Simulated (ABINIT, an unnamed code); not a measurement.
# Cu2O (Cuprite): G0W0 on several meshes in ABINIT, part 2 of 2

How does the mesh move the gap of Cu2O (Cuprite)?

ABINIT 10.8.3; LDA and many-body steps on it, plane waves. Known limits of the many-body steps: not at the basis limit; mesh may overstate the screening; d shell near the gap, gap tends to lie low; coarse k mesh.

So far. Step 4 (4×4×4): The gap on the mesh goes from 0.51 eV to 1.34 eV, a correction of +0.83 eV. Step 5 (Empty states on the mesh, 2×2×2 mesh, 140 bands): On this mesh the gap is 0.508 eV.

The database entry behind the starting cell differs from later determinations by our own check (0.1 to 0.3 % short, probably kX units), so it need not match the best structure at ambient conditions.

## (7) 2×2×2

This step: G0W0 on LDA, plane waves, norm-conserving pseudopotentials.

The input, run.abi:

```
acell 3*1.0 Angstrom
rprim 
  4.260000000000 0.000000000000 0.000000000000
  0.000000000000 4.260000000000 0.000000000000
  0.000000000000 0.000000000000 4.260000000000
ntypat 2
znucl 29 8
natom 6
typat 1 1 1 1 2 2
xred 
  0.250000000000 0.250000000000 0.250000000000
  0.250000000000 0.750000000000 0.750000000000
  0.750000000000 0.750000000000 0.250000000000
  0.750000000000 0.250000000000 0.750000000000
  0.000000000000 0.000000000000 0.000000000000
  0.500000000000 0.500000000000 0.500000000000
pp_dirpath "pseudos"
pseudos "Cu.upf, O.upf"
ecut 38
ngkpt 2 2 2
nshiftk 1
shiftk 0 0 0
kptopt 1
chksymbreak 0
istwfk *1
occopt 1
irdwfk 1
optdriver 4
nband 128
gwcalctyp 0
ecutsigx 38
symsigma 1
nkptgw 1
kptgw 
  0.0000000000 0.0000000000 0.0000000000
bdgw 
  42 47
ecuteps 4.2
irdscr 1
ppmodel 1
indata_prefix "in"
outdata_prefix "out"
tmpdata_prefix "tmp"
```

Launch:

```sh
> OMP_NUM_THREADS=1 mpirun -n 4 abinit run.abi > log
```

Numbers of over 12 decimals in the logs are rounded to 6 here.

What it wrote:

```text
.Version 10.8.3 of ABINIT. v10.8.2 released Aug 2026.

 Symmetries : space group Pn -3 m (#224); Bravais cP (primitive cubic)
[... echo of the input left out ...]
== DATASET  1 ==================================================================
-   mpi_nproc: 4, omp_nthreads: 1 (-1 if OMP is not activated)

--- !DatasetInfo
iteration_state: {dtset: 1, }
dimensions: {natom: 6, nkpt: 4, mband: 128, nsppol: 1, nspinor: 1, nspden: 1, mpw: 5904, }
cutoff_energies: {ecut:  38.0, pawecutdg:  -1.0, }
electrons: {nelect:   8.80000000E+01, charge:   0.00000000E+00, occopt:   1.00000000E+00, tsmear:   1.00000000E-02, }

 SIGMA: Calculation of the GW corrections

 Based on a program developped by R.W. Godby, V. Olevano, G. Onida, and L. Reining.
 Incorporated in ABINIT by V. Olevano, G.-M. Rignanese, and M. Torrent.
.Using double precision arithmetic ; gwpc =  8

[... cell and pseudopotentials left out ...]
--------------------------------------------------------------------------------

 ==== K-mesh for the wavefunctions ====
 Number of points in the irreducible wedge :     4
[... list of points left out ...]
 Together with 48 symmetry operations and time-reversal symmetry
 yields     8 points in the full Brillouin Zone.

 ==== Q-mesh for screening function ====
 Number of points in the irreducible wedge :     4
[... list of points left out ...]
 Together with 48 symmetry operations and time-reversal symmetry
 yields     8 points in the full Brillouin Zone.

 vcoul_init : cutoff-mode = AUXILIARY_FUNCTION
 q-points for optical limit:   1
     1)      0.000010    0.000020    0.000030
 setmesh: FFT mesh size selected  =    48x   48x   48
          total number of points  =       110592

 Number of electrons calculated from density =   88.0000; Expected =   88.0000
[...]
number of k-points in BZ                            8
 number of q-points in BZ                            8
 number of frequencies for dSigma/dE                 9
 frequency step for dSigma/dE [eV]                0.25
 number of omega for Sigma on real axis              0
 max omega for Sigma on real axis  [eV]           0.00
 zcut for avoiding poles [eV]                     0.10

 EPSILON^-1 parameters (SCR file):
 dimension of the eps^-1 matrix on file            203
 dimension of the eps^-1 matrix used               203
 number of plane-waves for wavefunctions          5743
 number of bands                                   128
 number of q-points in IBZ                           4
 number of frequencies                               2
 number of real frequencies                          1
 number of imag frequencies                          1

 matrix elements of self-energy operator (all in [eV])

 Perturbative Calculation

--- !SelfEnergy_ee
iteration_state: {dtset: 1, }
kpoint     : [   0.000,    0.000,    0.000, ]
spin       : 1
KS_gap     :    0.508
QP_gap     :    1.148
Delta_QP_KS:    0.640
data: !SigmaeeData |
     Band     E0 <VxcDFT>   SigX SigC(E0)      Z dSigC/dE  Sig(E)    E-E0       E
       42   5.725 -29.302 -35.311   6.468   0.745  -0.342 -28.960   0.342   6.067
       43   5.725 -29.302 -35.311   6.468   0.745  -0.342 -28.960   0.342   6.067
       44   5.725 -29.302 -35.311   6.468   0.745  -0.342 -28.960   0.342   6.067
       45   6.232 -27.945 -25.317  -1.324   0.754  -0.327 -26.963   0.983   7.215
       46   6.919 -10.360  -5.826  -3.926   0.815  -0.226  -9.864   0.496   7.415
       47   6.919 -10.360  -5.826  -3.926   0.815  -0.226  -9.864   0.496   7.415

== END DATASET(S) ==============================================================
================================================================================

 -outvars: echo values of variables after computation  --------
           etotal      0.0000000000E+00
            nband         128
             nkpt           4
          spgroup         224
 [... the other variables as echoed above ...]

 Calculation completed.
```

Numbers from this step:

```
G0W0 gap on the points computed              : 1.148 eV
starting gap on the mesh                     : 0.5080 eV
k of the valence top                         : 0, 0, 0
k of the conduction bottom                   : 0, 0, 0
Z at the valence top                         : 0.745
Z at the conduction bottom                   : 0.754
least direct G0W0 gap on the computed points : 1.148 eV
```

Against G0W0 in ABINIT (4×4×4 mesh, 128 bands, screening to 114.3 eV, Godby-Needs plasmon pole), the gap moves by −0.194 eV.

## (8) Side by side

| run | mesh | bands | screening cutoff (eV) | DFT gap (eV) | gap on the mesh (eV) | direct (eV) | ε∞ used |
| --- | --- | --- | --- | --- | --- | --- | --- |
| 4×4×4 | 4×4×4 | 128 | 114.3 | 0.508 | 1.342 | 1.342 | 11.43 |
| 2×2×2 | 2×2×2 | 128 | 114.3 | 0.508 | 1.148 | 1.148 | 30.90 |

## (9) Results

| Quantity | Value |
| --- | --- |
| 4×4×4 | 1.342 eV |
| 2×2×2 | 1.148 eV |
| known limits | not at the basis limit; mesh may overstate the screening; d shell near the gap, gap tends to lie low; coarse k mesh |

2×2×2: −0.194 eV against 4×4×4. Bands and cutoff are finite, so the gap is not at the basis limit. The miss can reach some tenths of an eV and take either sign; the mesh is an error of its own. In the G0W0 runs levels were corrected at 1 k point alone, so a gap called «on the mesh» is the least over those, and an edge elsewhere would be missed. The 4×4×4 mesh is coarse for this cell, which bears on the long-range parts of exchange and screening. For the LDA start: The RPA ε∞ on this mesh reaches over 25; with a narrow direct gap a coarse mesh can overstate it, and the correction is then too small. A d shell, filled or nearly so, lies near the gap. One-shot GW converges very slowly in bands there, not always from below, and on a semilocal start the gap tends to come out low; starts rich in exact exchange can overshoot instead.

[Paths, hosts, dates, memory and timing lines, banners, echoed tables and standing remarks are left out of the program output.]

[Logs are printed without paths, hosts, clocks, repeated set-up lines and the standing remarks that a program may print on its own settings, such as how far it seeks lower states.]

[Runs of the session that timed out or met a known fault of the program may be left out.]

[Hosts, paths, dates, database ids (printed as entryN), source tags and the programs' standing remarks are cut or masked in the printed files.]

[G0W0 gaps are taken among the corrected bands and points alone; a level outside them can change the order at an edge.]

[Where the unnamed code stands beside ABINIT at settings called matched, ABINIT's density can come from a denser mesh and the files from another edition; pairs whose starting gaps differed by over 0.03 eV were left out, so agreement reads better than it is.]
